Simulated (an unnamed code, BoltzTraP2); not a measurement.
# Carriers in Ca2Ge

How do electrons and holes move in Ca2Ge? Find the band edges, their curvature and the transport coefficients against doping.

Method: DFT LDA, scalar-relativistic, plane waves, PAW, in the unnamed code.

### 1. Set-up

Symmetry: Fm-3m, No. 225, cubic system. Conventional cell: a = 7.187 Å, b = 7.187 Å, c = 7.187 Å, α = 90.00°, β = 90.00°, γ = 90.00°. Ca has 4 Ge at 3.11 Å nearest. Nearest to Ge lie 8 Ca at 3.11 Å. Farther neighbours are not listed.

As a file:

```cif
data_structure
_symmetry_space_group_name_H-M 'Fm-3m'
_symmetry_Int_Tables_number 225
_cell_length_a 7.1874
_cell_length_b 7.1874
_cell_length_c 7.1874
_cell_angle_alpha 90.000
_cell_angle_beta 90.000
_cell_angle_gamma 90.000
_cell_volume 371.29
loop_
_atom_site_label
_atom_site_type_symbol
_atom_site_symmetry_multiplicity
_atom_site_Wyckoff_symbol
_atom_site_fract_x
_atom_site_fract_y
_atom_site_fract_z
_atom_site_occupancy
Ca1 Ca 8 c 0.25000 0.25000 0.75000 1
Ge1 Ge 4 a 0.00000 0.00000 0.00000 1
```

### 2. A first look on a coarse mesh

A coarse mesh with broad smearing shows cheaply whether there is a gap and how far the cell is from rest. The later settings follow from it.

Contents of input.yaml:

```yaml
crystal:
  lattice:
    - [0.0, 3.593705, 3.593705]
    - [3.593705, 0.0, 3.593705]
    - [3.593705, 3.593705, 0.0]
  atoms:
    - { symbol: Ca, position: [0.75, 0.75, 0.75] }
    - { symbol: Ca, position: [0.25, 0.25, 0.25] }
    - { symbol: Ge, position: [0.0, 0.0, 0.0] }
kpoints:
  mp_grid: { grid: [4, 4, 4] }
hamiltonian:
  xc: lda
scf:
  occupations: { method: gaussian, width: 0.1 }
output:
  forces: true
  stress: true
  eigenvalues: true
```

On the command line:

```
$ dft run input.yaml --threads 2 --pin off --max-ram 5120MiB --backend cpu --events-out ev --progress --plain --runs-dir out
```

Numbers of over 12 decimals in the logs are rounded to 6 here.

The log of the run:

```text
Engine: dft, aarch64-unknown-linux-gnu
Pseudopotentials: kind: paw
Pseudopotential: Ca, paw, valence charge 10, recommended cutoff 420 eV (normal), Ca.paw
Pseudopotential: Ge, paw, valence charge 14, recommended cutoff 420 eV (normal), Ge.paw
Functional definition: SPW92
  exchange = slater_x
  correlation = pw_c
Crystal: 3 atoms, lattice volume = 92.823 Å³
Basis set: ecut = 420 eV, 1837 PW (Γ)
Bands: 21, of which v1, the nominal top of the filled ones, is band 17 counted from 1 (16 counted from 0)
Symmetry: 48 space group operations
Space group: Fm-3m (ITA 225), of the structure as read, at distance tolerance 4.5e-5 Å
k-points: 8 of 64
Non-local potential: Ca, projectors of the file, l = 0: 3, l = 1: 2, l = 2: 2
Non-local potential: Ge, projectors of the file, l = 0: 2, l = 1: 2, l = 2: 3, l = 3: 1
PAW form: soft (Blöchl's): semilocal exchange-correlation on the pseudo side does not see the compensation charge
PAW frozen core: Ca, regenerated for the run's functional, and the local potential with it (the file was generated under x = pbe(κ = 0.804, μ = 0.219515), c = pbe(β = 0.066725))
PAW frozen core: Ge, regenerated for the run's functional, and the local potential with it (the file was generated under x = pbe(κ = 0.804, μ = 0.219515), c = pbe(β = 0.066725))
PAW one-centre angular grid: Ca, 110 points (default); XC on 64 Gauss nodes
PAW one-centre angular grid: Ge, 590 points (default); XC on 64 Gauss nodes
Initial density: superposition of atomic densities (neutral atoms: chi_scale 0, normalization atom), corrected by the library's trained network
Initial wavefunctions: pseudopotential atomic-orbital guess
Functional: x = slater, c = lda
SCF iter   1: F=—  HF=-7762.833440 eV  |F-HF|=—  |Δ(HF+E_count)|=         —  Δρ=4.58e-3  dr2=1.27e-2  ethr=1.77e-3  ⟨swp⟩=7.0  Hψ=861  notcnv=0
preconditioner: auto → none  [insulator: Δε(μ)=0.561 eV  Ē_g=4.753 eV  σ=0.100 eV  W_gap=1.00  n_scr=14 (ndim 8)  ℏωp=10.9 eV  f_vac=0.008  D(μ)=0.00/eV (n_scr^D=0)  ε∞_Penn≈6.3]
SCF iter   2: F=—  HF=-7762.832101 eV  |F-HF|=—  |Δ(HF+E_count)|=   1.34e-3  Δρ=2.01e-3  dr2=2.79e-3  ethr=3.74e-5  ⟨swp⟩=3.0  Hψ=386  notcnv=0
SCF iter   3: F=—  HF=-7762.832010 eV  |F-HF|=—  |Δ(HF+E_count)|=   9.09e-5  Δρ=9.10e-4  dr2=5.74e-4  ethr=8.22e-6  ⟨swp⟩=2.0  Hψ=197  notcnv=0
SCF iter   4: F=—  HF=-7762.831974 eV  |F-HF|=—  |Δ(HF+E_count)|=   3.68e-5  Δρ=2.02e-4  dr2=2.86e-5  ethr=1.69e-6  ⟨swp⟩=2.0  Hψ=288  notcnv=0
SCF iter   5: F=—  HF=-7762.831958 eV  |F-HF|=—  |Δ(HF+E_count)|=   1.55e-5  Δρ=2.21e-5  dr2=3.71e-7  ethr=8.41e-8  ⟨swp⟩=2.0  Hψ=288  notcnv=0
SCF iter   6: F=-7762.831958 eV  HF=-7762.831958 eV  |F-HF|=2.01e-9  |Δ(HF+E_count)|=   4.35e-8  Δρ=4.35e-6  dr2=9.36e-9  ethr=2.94e-10  ⟨swp⟩=6.5  Hψ=762  notcnv=0
SCF 1 converged in 6 iterations: F = -7762.831958 eV  dr2 = 9.36e-9
  greatest PAW one-centre occupation: 0.998 electrons in one spin orbital (limit 2), on the Ge atom at site 2 (counted from 0), in its partial waves of l = 2
SCF converged after 6 iterations
Free energy (F): -7762.831958 eV
Harris-Foulkes:  -7762.831958 eV  (|F-HF|=2.01e-9)
Internal energy: -7762.831952 eV  (E = F + TS)
E sigma→0 (E₀):  -7762.831955 eV
Entropy (-TS):   -0.000006 eV (-0.002 meV/atom)
Fermi energy:    5.829303 eV
--- Per-component energies (eV) ---
  E_band       = -475.772663
  E_kinetic    = 665.758149
  E_local      = -4317.733241  (includes V_loc(G=0)·N_el)
  E_nonlocal   = 555.046969
  E_hartree    = 1737.053865
  E_xc         = -344.931064
  E_vxc        = -404.209027  (∫ρ·V_xc dr)
  E_paw        = -3573.577978  (= ΣΔE_a)
  E_vpaw       = -448.745359  (= ΣTr[D̂ρ^β])
  E_aug_tail   = 0.000332  (compensation charges beyond the density's cutoff)
  E_ewald      = -2486.923642
  E_core_change = 2.474658  (= ΣΔE_core)
  E_smearing   = -0.000006  (= −TS)
  E_closure    = -0.000000  (closes the sum)
  Σ components = -7762.831958   (vs F -7762.831958, Δ=0.00e0)
--- Forces (eV/Å), atoms counted from 1 ---
  atom   1  Ca    -0.00000000    -0.00000000     0.00000000
  atom   2  Ca     0.00000000    -0.00000000     0.00000000
  atom   3  Ge    -0.00000000     0.00000000    -0.00000000
  max |Σ_I F_I| component: 4.63e-17 eV/Å
--- Stress (GPa, compression-positive) ---
       -2.661807      -0.000000       0.000000
        0.000000      -2.661807       0.000000
       -0.000000      -0.000000      -2.661807
  P = ⅓ Tr σ = -2.6618 GPa (-26.618 kbar)
--- Band table (eV; the first three rows and the last of 8) ---
  k-point 0: bands = [... 13 lower, -1.7582, 5.1566, 5.1566, 5.1566, 6.7142, 7.3618, 7.3618, 10.4954]
  k-point 1: bands = [... 13 lower, -1.4987, 4.1397, 5.3155, 5.3155, 7.5496, 7.5496, 8.2379, 9.2833]
  k-point 2: bands = [... 13 lower, -1.2070, 3.5973, 5.4801, 5.4801, 7.9434, 7.9434, 8.0564, 8.4580]
  k-point 7: bands = [... 13 lower, -1.0387, 4.3116, 4.3116, 5.2365, 6.6730, 8.0691, 8.0691, 8.9141]
```

It took 0.52 s on 2 threads of Arm Neoverse V2, shared host; peak memory 0.29 GiB; 0.94 s of CPU time.

A gap read on the k-mesh alone can miss the band edges.

Numbers from this step:

```
free energy                         : -7762.8320 eV
pressure                            : -2.662 GPa
energy per atom                     : -2587.6107 eV
volume per atom                     : 30.94 Å³
VBM k                               : 0, -0.5, -0.5
CBM k                               : 0, -0.5, -0.5
gap on the ground-state mesh        : 0.5387 eV
direct gap on the ground-state mesh : 0.5387 eV
```

The cell starts stretched (-2.7 GPa), and the mesh shows a gap of 0.54 eV.

### 3. Relaxing the structure

Band edges move by tens of meV for each per cent of volume, so cell and ions are relaxed before anything is read from the bands.

input.yaml, the sections that differ from step 2:

```yaml
kpoints:
  mp_grid: { grid: [8, 8, 8] }
scf:
  occupations: { method: gaussian, width: 0.02 }
output:
  forces: true
  stress: true
  eigenvalues: true
  write_density: true
  write_potential: true
  elf: true
  volumetric_format: npy
relax:
  adjacent_minimum: "off"
  f_tol: 0.005
  max_steps: 80
  cell: { stress_tol: 0.05 }
# crystal, hamiltonian: as in step 2
```

The log of the run:

```text
[...]
Crystal: 3 atoms, lattice volume = 92.823 Å³
Basis set: ecut = 420 eV, 1837 PW (Γ)
Bands: 21, of which v1, the nominal top of the filled ones, is band 17 counted from 1 (16 counted from 0)
Symmetry: 48 space group operations
[...]
k-points: 29 of 512
[...]
SCF iter   1: F=—  HF=-7762.850002 eV  |F-HF|=—  |Δ(HF+E_count)|=         —  Δρ=4.63e-3  dr2=1.17e-2  ethr=1.77e-3  ⟨swp⟩=7.6  Hψ=3287  notcnv=0
[...]
SCF iter   6: F=-7762.848884 eV  HF=-7762.848884 eV  |F-HF|=4.23e-9  |Δ(HF+E_count)|=   2.69e-8  Δρ=6.01e-6  dr2=1.39e-8  ethr=2.94e-10  ⟨swp⟩=9.5  Hψ=4148  notcnv=0
SCF 1 converged in 6 iterations: F = -7762.848884 eV  dr2 = 1.39e-8
[...]
relax step   1: F+E_penalty+E_count = -7762.84888402 eV  Δ(F+E_penalty+E_count) = +0.000e0 eV  max|allowed force component| = 3.392e-17 eV/Å  Δτ_max = 0.0000 Å  P = -2.614 GPa  Ω = 92.823 Å³  (6 SCF iters, dr2 threshold 1.00e-7 eV, accepted)
Crystal: 3 atoms, lattice volume = 86.215 Å³
Basis set: ecut = 420 eV, 1687 PW (Γ)
[...]
iter 1 solved again at ethr=2.10e-5 eV; its pass at ethr=3.10e-3 eV (dr2=7.13e-3 eV) is discarded
[...]
SCF iter   6: F=-7762.906676 eV  HF=-7762.906676 eV  |F-HF|=1.54e-8  |Δ(HF+E_count)|=   1.93e-7  Δρ=2.79e-6  dr2=6.09e-9  ethr=6.77e-10  ⟨swp⟩=6.0  Hψ=3836  notcnv=0
SCF 2 converged in 6 iterations: F = -7762.906676 eV  dr2 = 6.09e-9
relax step   2: F+E_penalty+E_count = -7762.90667637 eV  Δ(F+E_penalty+E_count) = -5.779e-2 eV  max|allowed force component| = 1.110e-16 eV/Å  Δτ_max = 0.0000 Å  P = -0.008 GPa  Ω = 86.215 Å³  energy of the carried Pulay correction = +3.019e-4 eV  (6 SCF iters, dr2 threshold 3.00e-7 eV, accepted)
[...]
SCF iter   6: F=-7762.906384 eV  HF=-7762.906384 eV  |F-HF|=9.09e-13  |Δ(HF+E_count)|=  7.28e-12  Δρ=7.15e-8  dr2=1.87e-12  ethr=1.00e-12  ⟨swp⟩=5.1  Hψ=2324  notcnv=0
SCF 3 converged in 6 iterations: F = -7762.906384 eV  dr2 = 1.87e-12
relax step   3: F+E_penalty+E_count = -7762.90638390 eV  Δ(F+E_penalty+E_count) = +2.925e-4 eV  max|allowed force component| = 1.018e-16 eV/Å  Δτ_max = 0.0000 Å  P = -0.008 GPa  Ω = 86.215 Å³  stress off target by 7.86e-3 GPa  SCF on the basis re-selected at this cell (its energy is not comparable with the rows above)  (6 SCF iters)
basis re-selected at this cell: Δ(F+E_penalty+E_count) = +2.925e-4 eV, ΔP = +0.000 GPa vs the last step (what re-selecting the basis moved, of the pressure what is left beyond the Pulay correction that the steps carried, after the strain that the cell walked since its last selection, with what the two solves' SCF thresholds leave and, on support functions, any second-order correction that the steps lacked; it is no m [...]
SCF converged after 6 iterations
Free energy (F): -7762.906384 eV
[...]
Internal energy: -7762.906384 eV  (E = F + TS)
E sigma→0 (E₀):  -7762.906384 eV
Fermi energy:    6.441209 eV
[...]
--- Stress (GPa, compression-positive) ---
       -0.007859      -0.000000      -0.000000
       -0.000000      -0.007859      -0.000000
       -0.000000       0.000000      -0.007859
  P = ⅓ Tr σ = -0.0079 GPa (-0.079 kbar)
--- Band table (eV; the first three rows and the last of 29) ---
  k-point 0: bands = [... 13 lower, -1.2823, 5.6834, 5.6834, 5.6834, 7.6211, 7.9865, 7.9865, 11.4179]
  k-point 1: bands = [... 13 lower, -1.1993, 5.2867, 5.7382, 5.7382, 8.0375, 8.0375, 8.2404, 10.7958]
  k-point 2: bands = [... 13 lower, -0.9879, 4.7075, 5.8749, 5.8749, 8.2009, 8.2009, 9.1813, 10.1198]
  k-point 28: bands = [... 13 lower, -0.4671, 4.9134, 4.9134, 5.8856, 7.2551, 8.7890, 8.7890, 9.6836]
--- Relaxed structure (2 steps of the walk, 2 accepted, 1 SCFs on fresh bases) ---
  F+E_penalty+E_count = -7762.90638390 eV   max|allowed force component| = 1.018e-16 eV/Å   (the final SCF, on the basis selected at the relaxed cell)
  cell:  # Å, volume = 86.2150 Å³
    - [0, 3.506315, 3.506315]
    - [3.506315, 0, 3.506315]
    - [3.506315, 3.506315, 0]
  atoms:
    - { symbol: Ca, position: [0.75, 0.75, 0.75] }
    - { symbol: Ca, position: [0.25, 0.25, 0.25] }
    - { symbol: Ge, position: [0, 0, 0] }
```

Elapsed: 4.7 s, on 2 threads; peak memory 0.38 GiB; 9.1 s of CPU time.

Relaxation path:

```csv
step,energy less that of the first step (eV),largest force component (eV/Å),pressure (GPa),volume (Å³)
1,0.0000,0.0000,-2.61,92.82
2,-0.0578,0.0000,-0.01,86.21
3*,-0.0575,0.0000,-0.01,86.21
```

Relaxation steps marked * repeat the geometry before them on a plane-wave basis chosen anew for their cell, so energy and pressure can jump there.

Forces are held to the 48 operations that the run works with; a distortion that breaks them can't arise in this run.

```
conventional cell, symmetrised  before  after  change
                         a (Å)   7.187  7.013  -2.4 %
                         b (Å)   7.187  7.013  -2.4 %
                         c (Å)   7.187  7.013  -2.4 %
              volume (Å³/atom)   30.94  28.74  -7.1 %
```

Final coordinates:

```xyz
3
Lattice="0.0000 3.5063 3.5063 3.5063 0.0000 3.5063 3.5063 3.5063 0.0000" Properties=species:S:1:pos:R:3 pbc="T T T"
Ca    5.2595    5.2595    5.2595
Ca    1.7532    1.7532    1.7532
Ge    0.0000    0.0000    0.0000
```

This step gave:

- free energy: -7762.9064 eV
- pressure: -0.007859 GPa
- energy per atom: -2587.6355 eV
- volume per atom: 28.74 Å³
- gap on the ground-state mesh: 0.4502 eV
- direct gap on the ground-state mesh: 0.4502 eV

Valence density in the ac plane of a cell with a along [110], b along [-110] and c along [001] of the cube at fractional y = 0.500, with atoms of Ca and Ge within 0.2 Å of it. It is the smooth field of the valence electrons, not physical close to the nuclei.

Values in e/Å³, 10 rows by 16 columns, each cell a mean:
```
 0  0  0  0  0  0  0  0  0  0  0  0  0  0  0  0
 2  0  0  0  0  0  0  2  2  0  0  0  0  0  0  2
 5  1  0  0  0  0  0  4  5  1  0  0  0  0  0  4
 1  0  0  0  1  0  0  1  1  0  0  0  1  0  0  1
 0  0  0  9 16  1  0  0  0  0  0  9 16  1  0  0
 0  0  0  5  9  1  0  0  0  0  0  5  9  1  0  0
 2  0  0  0  0  0  0  2  2  0  0  0  0  0  0  2
 5  1  0  0  0  0  0  4  5  1  0  0  0  0  0  4
 1  0  0  0  0  0  0  1  1  0  0  0  0  0  0  1
 0  0  0  0  0  0  0  0  0  0  0  0  0  0  0  0
```
Columns run along a (9.9 Å), rows up along c (7.0 Å), edges of the conventional cell, whose origin can differ from the input's. Atoms in or near the plane, at fractional coordinates: Ca at (0.00, 0.25), Ca at (0.50, 0.25), Ca at (0.00, 0.75), Ca at (0.50, 0.75), Ge at (0.25, 0.50), Ge at (0.75, 0.50).

ELF in the ac plane of a cell with a along [110], b along [-110] and c along [001] of the cube at fractional y = 0.500, with atoms of Ca and Ge within 0.2 Å of it. It is the smooth field of the valence electrons, not physical close to the nuclei.

Ten even steps from '0' (0.04) to '9' (0.85), each cell a mean:
```
0000000000000000000000000000
2100000000000121000000000001
8630012210015886300122100158
9961024541039999610245410399
9971157763149999711577631499
9951478875238999514788752389
8622676667414786226766674147
2115653346631221156533466312
0157630014763001576300147630
0267520014774102675200147741
0136641125751001366411257510
5314664456521453146644565214
9842577777326998425777773269
9971268874149999712688741499
9971146652049999711466520499
9950023320027999500233200279
5410001110002554100011100025
0000000000000000000000000000
0000000000000000000000000000
```
Columns run along a (9.9 Å), rows up along c (7.0 Å), edges of the conventional cell, whose origin can differ from the input's. Atoms in or near the plane, at fractional coordinates: Ca at (0.00, 0.25), Ca at (0.50, 0.25), Ca at (0.00, 0.75), Ca at (0.50, 0.75), Ge at (0.25, 0.50), Ge at (0.75, 0.50).

Electrostatic potential energy in the ac plane of a cell with a along [110], b along [-110] and c along [001] of the cube at fractional y = 0.500, with atoms of Ca and Ge within 0.2 Å of it. With pseudopotentials it is smooth inside the atoms' cores, unlike the true potential.

Ten even steps from '_' (-53 eV) to '@' (10 eV), each cell a mean:
```
@@@@@@@@@@@@@@@@@@@@@@@@@@@@@@@@@@@@@@@@@@@@@@@@@@@@@@@@
%%%%@@@@@@@@@@@@@@@@@@@@%%%%%%%%@@@@@@@@@@@@@@@@@@@@%%%%
++**%%@@@@@@@@@@@@@@@@%%##++++**%%@@@@@@@@@@@@@@@@%%##++
__::**%%@@@@@@@@@@@@@@##==..__::**%%@@@@@@@@@@@@@@##==..
__..++%%@@@@@@@@@@@@@@##--____..++%%@@@@@@@@@@@@@@##--__
__::**%%@@@@@@@@@@@@@@%%==..__::**%%@@@@@@@@@@@@@@%%==..
==**%%@@@@@@%%%%%%@@@@%%##++==**%%@@@@@@%%%%%%@@@@%%##++
%%%%@@@@@@##++++**%%@@@@%%%%%%%%@@@@@@##++++**%%@@@@%%%%
@@@@@@@@%%++----==**@@@@@@@@@@@@@@@@%%++----==**@@@@@@@@
@@@@@@@@##==--::--**@@@@@@@@@@@@@@@@##==--::--**@@@@@@@@
@@@@@@@@%%**==--++##@@@@@@@@@@@@@@@@%%**==--++##@@@@@@@@
####%%@@@@%%****##@@@@@@%%######%%@@@@%%****##@@@@@@%%##
::==##@@@@@@@@@@@@@@@@%%**--::==##@@@@@@@@@@@@@@@@%%**--
__..**%%@@@@@@@@@@@@@@##--____..**%%@@@@@@@@@@@@@@##--__
__..**%%@@@@@@@@@@@@@@##--____..**%%@@@@@@@@@@@@@@##--__
::==##%%@@@@@@@@@@@@@@%%**--::==##%%@@@@@@@@@@@@@@%%**--
####%%@@@@@@@@@@@@@@@@@@%%######%%@@@@@@@@@@@@@@@@@@%%##
%%@@@@@@@@@@@@@@@@@@@@@@@@@@%%@@@@@@@@@@@@@@@@@@@@@@@@@@
@@@@@@@@@@@@@@@@@@@@@@@@@@@@@@@@@@@@@@@@@@@@@@@@@@@@@@@@
```
Columns run along a (9.9 Å; values clipped at the 3rd and 97th percentile), rows up along c (7.0 Å), edges of the conventional cell, whose origin can differ from the input's. Atoms in or near the plane, at fractional coordinates: Ca at (0.00, 0.25), Ca at (0.50, 0.25), Ca at (0.00, 0.75), Ca at (0.50, 0.75), Ge at (0.25, 0.50), Ge at (0.75, 0.50).

### 4. Tighter thresholds

The runs that follow take small differences, which need a base closer to rest than an ordinary relaxation gives.

Contents of input.yaml:

```yaml
crystal:
  lattice:
    - [0.0, 3.5063145891, 3.5063145891]
    - [3.5063145891, 0.0, 3.5063145891]
    - [3.5063145891, 3.5063145891, 0.0]
  atoms:
    - { symbol: Ca, position: [0.75, 0.75, 0.75] }
    - { symbol: Ca, position: [0.25, 0.25, 0.25] }
    - { symbol: Ge, position: [0.0, 0.0, 0.0] }
kpoints:
  mp_grid: { grid: [8, 8, 8] }
hamiltonian:
  xc: lda
scf:
  occupations: { method: fixed }
output:
  forces: true
  stress: true
  eigenvalues: true
relax:
  adjacent_minimum: "off"
  f_tol: 0.001
  max_steps: 60
  cell: { stress_tol: 0.01 }
```

The log of the run:

```text
[...]
Crystal: 3 atoms, lattice volume = 86.215 Å³
Basis set: ecut = 420 eV, 1687 PW (Γ)
Bands: 21, of which v1, the nominal top of the filled ones, is band 17 counted from 1 (16 counted from 0)
Symmetry: 48 space group operations
[...]
k-points: 29 of 512
[...]
--- Relaxed structure (1 steps of the walk, 1 accepted, 1 SCFs on fresh bases) ---
[...]
cell:  # Å, volume = 86.2150 Å³
    - [0.0, 3.5063145891, 3.5063145891]
    - [3.5063145891, 0.0, 3.5063145891]
    - [3.5063145891, 3.5063145891, 0.0]
  atoms:
    - { symbol: Ca, position: [0.75, 0.75, 0.75] }
    - { symbol: Ca, position: [0.25, 0.25, 0.25] }
    - { symbol: Ge, position: [0.0, 0.0, 0.0] }
[key lines of the parts left out:]
SCF converged after 5 iterations
Free energy (F): -7762.906384 eV
Fermi energy:    6.215795 eV
P = ⅓ Tr σ = -0.0079 GPa (-0.079 kbar)
```

The job ended after 2.7 s (2 threads; peak memory 0.36 GiB; 5.3 s of CPU time).

Little changed from the start: no atom moved by 0.005 Å and no cell edge by 0.1 %.

(Part 1 of 3 ends here.)

[Launcher and loader lines and one remark on files are left out of these logs.]

[Logs are printed without paths, hosts, clocks, repeated set-up lines and the standing remarks that a program may print on its own settings, such as how far it seeks lower states.]

[Hosts, paths, dates, database ids (printed as entryN), source tags and the programs' standing remarks are cut or masked in the printed files.]
